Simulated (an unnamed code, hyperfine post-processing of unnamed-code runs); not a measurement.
# Where the muon stops in KCoF3

Aim: the sites at which an implanted muon comes to rest in KCoF3, and what a muon-spin experiment would see there. The muon is a hydrogen atom in the runs.

Calculated with the unnamed code; DFT, PBE+U, plane-wave PAW, PAW set soft_2, collinear spin, scalar-relativistic.

In doubt: warnings of the run leave room for a lower electronic state (step 3), so energies may not be the lowest and differences between runs may mislead.

## (1) Starting point

It takes space group Pm-3m (No. 221, cubic). The conventional cell has a = 4.071 Å, b = 4.071 Å, c = 4.071 Å, α = 90.00°, β = 90.00°, γ = 90.00°. Co has 6 F at 2.04 Å nearest. Nearest to K lie 12 F at 2.88 Å. F has 2 Co at 2.04 Å and 4 K at 2.88 Å nearest. Farther neighbours and most contacts between anions are not listed.

The magnetic order is assumed, not searched for: a collinear antiferromagnetic pattern that fits the cell.

## (2) The host

The host is run first, to get the moments from which the muon runs start.

Input file input.yaml:

```yaml
crystal:
  lattice:
    - [4.071, 4.071, 4.071]
    - [4.071, -4.071, -4.071]
    - [4.071, 4.071, -4.071]
  atoms:
    - { symbol: Co, position: [0.5, 0.0, 0.0], spin: 3.0 }
    - { symbol: Co, position: [0.5, 0.5, 0.5], spin: -3.0 }
    - { symbol: Co, position: [0.0, 0.5, 0.0], spin: 3.0 }
    - { symbol: Co, position: [0.0, 0.0, 0.5], spin: -3.0 }
    - { symbol: K, position: [0.0, 0.0, 0.0] }
    - { symbol: K, position: [0.0, 0.5, 0.5] }
    - { symbol: K, position: [0.5, 0.5, 0.0] }
    - { symbol: K, position: [0.5, 0.0, 0.5] }
    - { symbol: F, position: [0.25, 0.0, 0.25] }
    - { symbol: F, position: [0.25, 0.5, 0.75] }
    - { symbol: F, position: [0.75, 0.5, 0.25] }
    - { symbol: F, position: [0.75, 0.0, 0.75] }
    - { symbol: F, position: [0.5, 0.25, 0.75] }
    - { symbol: F, position: [0.5, 0.75, 0.25] }
    - { symbol: F, position: [0.0, 0.75, 0.75] }
    - { symbol: F, position: [0.0, 0.25, 0.25] }
    - { symbol: F, position: [0.25, 0.75, 0.0] }
    - { symbol: F, position: [0.25, 0.25, 0.5] }
    - { symbol: F, position: [0.75, 0.25, 0.0] }
    - { symbol: F, position: [0.75, 0.75, 0.5] }
magnetization:
  spin_polarized: true
kpoints:
  mp_grid: { grid: [2, 2, 2] }
scf:
  lower_state_search: "off"
  occupations: { method: fermi_dirac, width: 0.05 }
hamiltonian:
  xc: pbe
  hubbard: [{ species: Co, l: d, u_eff: 4 }]
output:
  efg:
    contact_densities: true
    quadrupole_moments_barn: { Co: 0.42, K: 0.0603 }
  forces: true
```

The run is started by

```sh
$ dft run input.yaml --threads 4 --pin off --max-ram 8192MiB --backend cpu --events-out ev --progress --plain --runs-dir out
```

Numbers of over 12 decimals in the logs are rounded to 6 here.

Output:

```text
[...]
Engine: dft, aarch64-unknown-linux-gnu
Pseudopotentials: kind: paw
Pseudopotential: Co, paw, valence charge 17, recommended cutoff 420 eV (normal), Co.paw
Pseudopotential: K, paw, valence charge 9, recommended cutoff 420 eV (normal), K.paw
Pseudopotential: F, paw, valence charge 7, recommended cutoff 420 eV (normal), F.paw
Functional definition: PBE
  parameter kappa = 0.804
  parameter beta = 0.066725
  exchange = pbe_x(kappa = kappa, mu = beta*pi^2/3)
  correlation = pbe_c(beta = beta)
Crystal: 20 atoms, lattice volume = 269.875 Å³
Basis set: ecut = 420 eV, 5281 PW (Γ), exchange–correlation on 96×96×96 points (8 copies of the dense FFT grid, shifted against one another)
Bands: 120, of which v1, the nominal top of the filled ones, is band 94 counted from 1 (93 counted from 0)
Symmetry: 32 space group operations
Space group: P4/mmm (ITA 123), of the structure as read, at distance tolerance 6.5e-5 Å
[...]
atom   7  K     -0.00000000     0.00000000    -0.00000000
  atom   8  K      0.00000000     0.00000000     0.00000000
[...]
atom  17  F      0.00000000     0.00000000     0.00000000
  atom  18  F      0.00000000     0.00000000     0.00000000
  atom  19  F      0.00000000     0.00000000     0.00000000
  atom  20  F      0.00000000    -0.00000000     0.00000000
  max |Σ_I F_I| component: 1.07e-24 eV/Å
--- PAW observables at the nuclei: V_zz in 10²¹ V/m², potentials from the cell's mean, atoms counted from 1 ---
[...]
atom   3  Co V_zz =   +13.560388   η = 0.0000   by run symmetry: allowed   C_q = +137.7133 MHz
            electrostatic potential = -3380.628643 V   contact ρ = 114668.337631 e/Å³   contact ρ_s (e/Å³): all electrons -3.386452, valence +3.564832
  atom   4  Co V_zz =   +13.560388   η = 0.0000   by run symmetry: allowed   C_q = +137.7133 MHz
            electrostatic potential = -3380.628643 V   contact ρ = 114668.337631 e/Å³   contact ρ_s (e/Å³): all electrons +3.386452, valence -3.564832
[...]
Occupation matrices written to <dir>
[key lines of the parts left out:]
SCF converged after 16 iterations
Magnetization: 0.0000 μB (94.0000 up, 94.0000 down)
Free energy (F): -36360.466406 eV
Fermi energy:    6.697305 eV
```

Elapsed: 4.9 s, on 4 threads of Arm Neoverse V2, shared host; peak memory 0.97 GiB.

The magnetic ions carry 2.58 μB in their spheres.

The cell carries a net spin moment of 0.00 μB and an absolute one of 11.63 μB, so the moments cancel.

## (3) Start at (0.004, 0.241, 0.768), cell charge +1

The muon is put into a void, 1.91 Å from the nearest atom. The cell has one electron fewer, as for a bare positive muon.

Edit input.yaml of step 2 so:

```diff
@@ -6,6 +6,6 @@
   atoms:
-    - { symbol: Co, position: [0.5, 0.0, 0.0], spin: 3.0 }
-    - { symbol: Co, position: [0.5, 0.5, 0.5], spin: -3.0 }
-    - { symbol: Co, position: [0.0, 0.5, 0.0], spin: 3.0 }
-    - { symbol: Co, position: [0.0, 0.0, 0.5], spin: -3.0 }
+    - { symbol: Co, position: [0.5, 0.0, 0.0], spin: 2.6 }
+    - { symbol: Co, position: [0.5, 0.5, 0.5], spin: -2.6 }
+    - { symbol: Co, position: [0.0, 0.5, 0.0], spin: 2.6 }
+    - { symbol: Co, position: [0.0, 0.0, 0.5], spin: -2.6 }
     - { symbol: K, position: [0.0, 0.0, 0.0] }
@@ -26,4 +26,6 @@
     - { symbol: F, position: [0.75, 0.75, 0.5] }
+    - { symbol: H, position: [0.00368, 0.24056, 0.76804] }
 magnetization:
   spin_polarized: true
+total_charge: 1
 kpoints:
@@ -41 +43,5 @@
   forces: true
+# [... lines on directions and stored grids left out ...]
+relax:
+  f_tol: 0.03
+  max_steps: 35
```

Output:

```text
[...]
Crystal: 21 atoms, lattice volume = 269.875 Å³
Basis set: ecut = 420 eV, 5281 PW (Γ), exchange–correlation on 96×96×96 points (8 copies of the dense FFT grid, shifted against one another)
Bands: 121, of which v1, the nominal top of the filled ones, is band 94 counted from 1 (93 counted from 0)
Symmetry: 1 space group operations
[...]
k-points: 8
[...]
Starting moments: Σ|m| = 10.4 μB on 4 of 21 sites
Starting magnetic order: compensated ferrimagnet; no operation exchanges its spin sublattices
[...]
SCF iter   1: F=—  HF=-36476.721078 eV  |F-HF|=—  |Δ(HF+E_count)|=         —  Δρ=3.25e-1 (↑3.25e-1 ↓3.25e-1)  dr2=7.39e2  dr2_m=4.78e1  M=-0.008 μB ∫|m|=0.802 μB  β_m=0.30  ethr=3.10e-3  ⟨swp⟩=6.8  Hψ=7916  notcnv=0  defer=151
[...]
SCF iter  12: F=—  HF=-36382.473524 eV  |F-HF|=—  |Δ(HF+E_count)|=   4.93e-3  Δρ=3.03e-3 (↑3.03e-3 ↓2.43e-3)  dr2=4.52e-2  dr2_m=7.19e-3  M=-0.001 μB ∫|m|=11.797 μB  β_m=0.84  ethr=7.28e-5  ⟨swp⟩=2.3  Hψ=3672  notcnv=0  defer=302
[...]
spin=Collinear: Resta preconditioning applied to the charge; magnetization (m = ρ↑ − ρ↓) channel mixes plain (no charge-response kernel on spin).
SCF iter  13: F=—  HF=-36382.507881 eV  |F-HF|=—  |Δ(HF+E_count)|=   3.44e-2  Δρ=2.24e-3 (↑2.19e-3 ↓2.24e-3)  dr2=2.32e-2  dr2_m=4.64e-3  M=-0.001 μB ∫|m|=11.812 μB  β_m=0.92  ethr=2.40e-5  ⟨swp⟩=2.0  Hψ=2842  notcnv=0  defer=310
[...]
SCF iter  31: F=-36382.584505 eV  HF=-36382.584496 eV  |F-HF|=9.30e-6  |Δ(HF+E_count)|=   4.07e-5  Δρ=6.53e-5 (↑5.67e-5 ↓6.53e-5)  dr2=5.42e-6  dr2_m=7.52e-6  M=-0.012 μB ∫|m|=11.977 μB  ethr=1.20e-8  ⟨swp⟩=9.5  Hψ=15104  notcnv=0
SCF 1 converged in 31 iterations: F = -36382.584505 eV  dr2 = 5.42e-6
[...]
relax step   1: F+E_penalty+E_count = -36382.58450518 eV  Δ(F+E_penalty+E_count) = +0.000e0 eV  max|allowed force component| = 1.985e0 eV/Å  Δτ_max = 0.0000 Å  (31 SCF iters, dr2 threshold 2.25e-5 eV, accepted)
[...]
relax step   2: F+E_penalty+E_count = -36383.60457122 eV  Δ(F+E_penalty+E_count) = -1.020e0 eV  max|allowed force component| = 1.336e0 eV/Å  Δτ_max = 0.1948 Å  (8 SCF iters, dr2 threshold 1.00e-4 eV, accepted)
[...]
relax step   5: F+E_penalty+E_count = -36385.34764981 eV  Δ(F+E_penalty+E_count) = -3.530e-1 eV  max|allowed force component| = 2.497e0 eV/Å  Δτ_max = 0.1466 Å  (11 SCF iters, dr2 threshold 1.00e-4 eV, accepted)
[...]
Free energy (F): -36386.164981 eV
[...]
Internal energy: -36386.164981 eV  (E = F + TS)
E sigma→0 (E₀):  -36386.164981 eV
Fermi energy:    6.990477 eV
[...]
--- Forces (eV/Å), atoms counted from 1 ---
  atom   1  Co     0.00651780    -0.00795291     0.00219201
  atom   2  Co    -0.01329344     0.00000091     0.00739484
  atom   3  Co     0.00392445    -0.00525429    -0.01064609
  atom   4  Co     0.01311089    -0.00964019     0.00273746
  atom   5  K     -0.00270697     0.01231053     0.00810066
  atom   6  K     -0.00378436     0.00627022     0.00241753
  atom   7  K      0.00139144     0.01056219    -0.00698865
  atom   8  K      0.00876175    -0.00708150    -0.00504589
[...]
atom  18  F     -0.00230463    -0.00251481     0.00087760
  atom  19  F      0.00962595     0.00130467     0.01292872
  atom  20  F     -0.00591372     0.00429038    -0.00543279
  atom  21  H     -0.00618293    -0.01311105    -0.02017648
  max |Σ_I F_I| component: 3.69e-5 eV/Å
[...]
atom   1  Co V_zz =    +9.279704   η = 0.8587   by run symmetry: allowed   C_q = +94.2405 MHz
[...]
atom   4  Co V_zz =   +10.206841   η = 0.2139   by run symmetry: allowed   C_q = +103.6561 MHz
[...]
--- Band table (eV; the first three rows and the last of 16) ---
[...]
Occupation matrices written to <dir>
--- Relaxed structure (14 steps of the walk, 13 accepted, 0 SCFs on fresh bases) ---
  F+E_penalty+E_count = -36386.16498102 eV   max|allowed force component| = 2.018e-2 eV/Å
  atoms:
    - { symbol: Co, position: [0.505311, -0.00293829, -0.00561535] }
    - { symbol: Co, position: [0.495935, 0.491578, 0.497792] }
    - { symbol: Co, position: [-0.00432646, 0.508394, 0.013689] }
    - { symbol: Co, position: [-0.00105074, -0.0043369, 0.498467] }
    - { symbol: K, position: [-0.0014854, -0.035498, 0.017183] }
    - { symbol: K, position: [-0.00242961, 0.514716, 0.467172] }
    - { symbol: K, position: [0.496773, 0.499151, -0.00115494] }
    - { symbol: K, position: [0.496375, -0.00602852, 0.503524] }
    - { symbol: F, position: [0.269205, 0.012188, 0.244471] }
    - { symbol: F, position: [0.211643, 0.469632, 0.751078] }
    - { symbol: F, position: [0.729894, 0.481195, 0.251623] }
    - { symbol: F, position: [0.737080, -0.016925, 0.748021] }
    - { symbol: F, position: [0.502843, 0.255081, 0.755325] }
    - { symbol: F, position: [0.499897, 0.752309, 0.254032] }
    - { symbol: F, position: [-0.000967011, 0.740675, 0.753150] }
    - { symbol: F, position: [-0.00410438, 0.249325, 0.244528] }
    - { symbol: F, position: [0.248293, 0.748407, 0.00357341] }
    - { symbol: F, position: [0.233536, 0.241456, 0.516698] }
    - { symbol: F, position: [0.820810, 0.254958, -0.061516] }
    - { symbol: F, position: [0.749471, 0.743846, 0.493742] }
    - { symbol: H, position: [0.020977, 0.343377, 0.822258] }
[key lines of the parts left out:]
SCF converged after 14 iterations
Magnetization: 0.0000 μB (94.0000 up, 94.0000 down)
```

The job ended after 7.2 min (4 threads; peak memory 2.2 GiB).

Relaxation path:

```tsv
step	energy less that of the first step (eV)	largest force component (eV/Å)
1	0.0000	1.9854
2	-1.0201	1.3364
3	-1.7819	1.1768
4	-2.4101	2.2940
5	-2.7631	2.4970
6	-2.6455	7.7720
7	-3.0758	1.6623
8	-3.2127	1.4317
9	-3.3562	0.5756
10	-3.4874	0.4750
11	-3.5438	0.5143
12	-3.5732	0.0727
13	-3.5800	0.0347
14	-3.5805	0.0202
```

Relaxation step 6 was tried and not accepted.

The atoms that moved most (Å):

```tsv
atom	dx	dy	dz	length
H21	0.710	-0.127	-0.569	0.918
F19	0.058	0.018	0.519	0.522
F10	-0.275	-0.028	-0.037	0.279
K5	-0.081	0.208	0.069	0.234
K6	-0.084	-0.203	0.064	0.229
F11	-0.152	0.001	-0.012	0.152
F12	-0.130	0.008	0.024	0.132
Co3	0.072	0.004	-0.108	0.130
```

The relaxed structure:

```cif
data_structure
_symmetry_space_group_name_H-M 'P 1'
_symmetry_Int_Tables_number 1
_cell_length_a 7.0512
_cell_length_b 7.0512
_cell_length_c 7.0512
_cell_angle_alpha 70.529
_cell_angle_beta 70.529
_cell_angle_gamma 109.471
_cell_volume 269.88
loop_
_atom_site_label
_atom_site_type_symbol
_atom_site_fract_x
_atom_site_fract_y
_atom_site_fract_z
_atom_site_occupancy
Co1 Co 0.50531 0.99706 0.99438 1
Co2 Co 0.49594 0.49158 0.49779 1
Co3 Co 0.99567 0.50839 0.01369 1
Co4 Co 0.99895 0.99566 0.49847 1
K5 K 0.99851 0.96450 0.01718 1
K6 K 0.99757 0.51472 0.46717 1
K7 K 0.49677 0.49915 0.99885 1
K8 K 0.49638 0.99397 0.50352 1
F9 F 0.26921 0.01219 0.24447 1
F10 F 0.21164 0.46963 0.75108 1
F11 F 0.72989 0.48119 0.25162 1
F12 F 0.73708 0.98307 0.74802 1
F13 F 0.50284 0.25508 0.75533 1
F14 F 0.49990 0.75231 0.25403 1
F15 F 0.99903 0.74067 0.75315 1
F16 F 0.99590 0.24932 0.24453 1
F17 F 0.24829 0.74841 0.00357 1
F18 F 0.23354 0.24146 0.51670 1
F19 F 0.82081 0.25496 0.93848 1
F20 F 0.74947 0.74385 0.49374 1
H21 H 0.02098 0.34338 0.82226 1
```

Nearest to the muon at the end: F 1.14 Å, F 1.16 Å, Co 2.06 Å, K 2.48 Å, K 2.49 Å, F 2.65 Å. Contact field 0.011 T.

Local field by direction of the up moments, on the Cartesian axes of the input's lattice (dipolar tensor of the spin density, contact field, Lorentz field 0.000 T):

```tsv
moments along	dipolar field (T)	|B| (T)	precession (MHz)
x	0.243, -0.001, -0.369	0.447	60.7
y	-0.001, -0.299, -0.006	0.289	39.1
z	-0.369, -0.006, 0.056	0.375	50.8
```

The relaxation ends 170 meV an atom lower, with a largest force component of 0.020 eV/Å.

## (4) Start at (0.125, -0.125, 0.500), cell charge +1

The muon is put 1.44 Å from its nearest atom, a rough guess at a bonding site. The cell has one electron fewer, as for a bare positive muon.

Edit input.yaml of step 3 so:

```diff
@@ -26,3 +26,3 @@
     - { symbol: F, position: [0.75, 0.75, 0.5] }
-    - { symbol: H, position: [0.00368, 0.24056, 0.76804] }
+    - { symbol: H, position: [0.125, -0.125, 0.5] }
 magnetization:
```

Output:

```text
[...]
Crystal: 21 atoms, lattice volume = 269.875 Å³
Basis set: ecut = 420 eV, 5281 PW (Γ), exchange–correlation on 96×96×96 points (8 copies of the dense FFT grid, shifted against one another)
Bands: 121, of which v1, the nominal top of the filled ones, is band 94 counted from 1 (93 counted from 0)
Symmetry: 4 space group operations
[...]
k-points: 5 of 8
[...]
Starting moments: Σ|m| = 10.4 μB on 4 of 21 sites
[...]
SCF iter   1: F=—  HF=-36478.797967 eV  |F-HF|=—  |Δ(HF+E_count)|=         —  Δρ=3.25e-1 (↑3.25e-1 ↓3.25e-1)  dr2=7.39e2  dr2_m=4.79e1  M=0.127 μB ∫|m|=0.765 μB  β_m=0.30  ethr=3.10e-3  ⟨swp⟩=7.0  Hψ=5160  notcnv=0  defer=76
[...]
- { symbol: Co, position: [-0.016075, 0.016075, 0.5] }
    - { symbol: K, position: [-0.0047256, 0.0047256, -8.673617379884035e-19] }
    - { symbol: K, position: [-0.023364, 0.471130, 0.500000] }
    - { symbol: K, position: [0.495274, 0.504726, 8.673617379884035e-19] }
    - { symbol: K, position: [0.528870, 0.023364, 0.500000] }
    - { symbol: F, position: [0.239273, -0.043627, 0.304354] }
    - { symbol: F, position: [0.247818, 0.500412, 0.751769] }
    - { symbol: F, position: [0.750687, 0.511122, 0.238191] }
    - { symbol: F, position: [0.743588, 0.00209908, 0.754313] }
    - { symbol: F, position: [0.488878, 0.249313, 0.761809] }
    - { symbol: F, position: [0.499588, 0.752182, 0.248231] }
    - { symbol: F, position: [0.043627, 0.760727, 0.695646] }
    - { symbol: F, position: [-0.00209908, 0.256412, 0.245687] }
    - { symbol: F, position: [0.239670, 0.760330, 0.0] }
    - { symbol: F, position: [0.243014, 0.246811, 0.5] }
    - { symbol: F, position: [0.739670, 0.260330, 0.0] }
    - { symbol: F, position: [0.753189, 0.756986, 0.5] }
    - { symbol: H, position: [0.162252, -0.162252, 0.5] }
[key lines of the parts left out:]
SCF converged after 6 iterations
Magnetization: 0.0000 μB (94.0000 up, 94.0000 down)
Free energy (F): -36386.145055 eV
Fermi energy:    6.970171 eV
```

The job ended after 65 s (4 threads; peak memory 1.2 GiB; 4.1 min of CPU time).

The steps of the relaxation:

```tsv
step	energy less that of the first step (eV)	largest force component (eV/Å)
1	0.0000	3.3751
2	-0.6683	2.2743
3	-1.8013	0.8342
4	-1.9214	1.6621
5	-2.0752	0.1408
6	-2.0785	0.1164
7	-2.0825	0.0369
8	-2.0828	0.0049
```

The run keeps the 4 symmetry operations that it works with, so distortions that break them were not tested.

The atoms that moved most (Å):

```tsv
atom	dx	dy	dz	length
H21	0.000	0.303	0.303	0.429
F9	0.000	0.355	-0.087	0.366
F15	0.000	-0.087	0.355	0.366
K8	0.213	0.022	0.022	0.215
K6	-0.213	0.022	0.022	0.215
Co4	0.000	-0.131	-0.131	0.185
F17	0.000	-0.084	-0.084	0.119
F19	0.000	-0.084	-0.084	0.119
```

Final coordinates:

```
Co K F H
1.0
     4.07100    4.07100    4.07100
     4.07100   -4.07100   -4.07100
     4.07100    4.07100   -4.07100
Co K F H
4 4 12 1
Cartesian
  2.0355 2.0487 2.0115
  6.1065 2.0127 -2.0583
  2.0355 -2.0595 -2.0223
  2.0355 1.9046 -2.1664
  0.0000 -0.0385 -0.0385
  3.8584 0.0224 -4.0486
  4.0710 -0.0385 -0.0385
  4.2836 4.0934 0.0224
  2.0355 2.3907 -0.0873
  6.1065 2.0321 -4.0888
  6.1065 1.9449 0.0056
  6.1065 6.0894 -0.0522
  6.1065 4.0766 -2.1261
  6.1065 -0.0178 -2.0389
  6.1065 -0.0873 -5.7513
  2.0355 -0.0522 -2.0526
  4.0710 -2.1196 -2.1196
  4.0296 2.0200 -2.0510
  4.0710 1.9514 1.9514
  8.1834 2.0200 -2.0510
  2.0355 3.3566 -0.7144
```

Nearest to the muon at the end: F 1.15 Å, F 1.15 Å, Co 2.05 Å, K 2.48 Å, K 2.48 Å, F 2.75 Å. Contact field 0.063 T.

Local field by direction of the up moments, on the Cartesian axes of the input's lattice (dipolar tensor of the spin density, contact field, Lorentz field 0.000 T):

```tsv
moments along	dipolar field (T)	|B| (T)	precession (MHz)
x	0.121, 0.000, 0.000	0.184	24.9
y	0.000, -0.061, -0.714	0.714	96.7
z	0.000, -0.714, -0.061	0.714	96.7
```

The relaxation ends 99 meV an atom lower, with a largest force component of 0.0049 eV/Å.

## (5) The sites together

```tsv
start	cell charge	energy above the lowest of this charge (eV)	nearest atoms (Å)	contact field (T)	precession, moments along x, y, z (MHz)
1	+1	0.00	F 1.14, F 1.16	0.011	60.7, 39.1, 50.8
2	+1	0.02	F 1.15, F 1.15	0.063	24.9, 96.7, 96.7
```

## (6) What came out

```json
{
  "lowest site found": "F 1.14, F 1.16 Å; precession 60.7, 39.1, 50.8 MHz for moments along x, y, z"
}
```

**Reading.** The positive muon sits between two fluorines, the F–μ–F state. With the assumed pattern its spin would precess in zero field at 61, 39 or 51 MHz for moments along x, y or z. The field hangs on the pattern, which need not be the crystal's real order. Two starts end with the same nearest neighbours, probably on sites alike in the crystal; the cell's shape, the spin pattern and the force tolerance can still part their energies a little. Only a few starting points were tried, so a lower site may exist. The muon is held at rest: its zero-point motion, several tenths of an eV, can reorder sites and changes contact couplings. A charged cell sits in a uniform background, and the muon's images lie only 7.1 Å apart, which can shift site energies by tenths of an eV.

[Logs are printed without paths, hosts, clocks, repeated set-up lines and the standing remarks that a program may print on its own settings, such as how far it seeks lower states.]

[Hosts, paths, dates, database ids (printed as entryN), source tags and the programs' standing remarks are cut or masked in the printed files.]
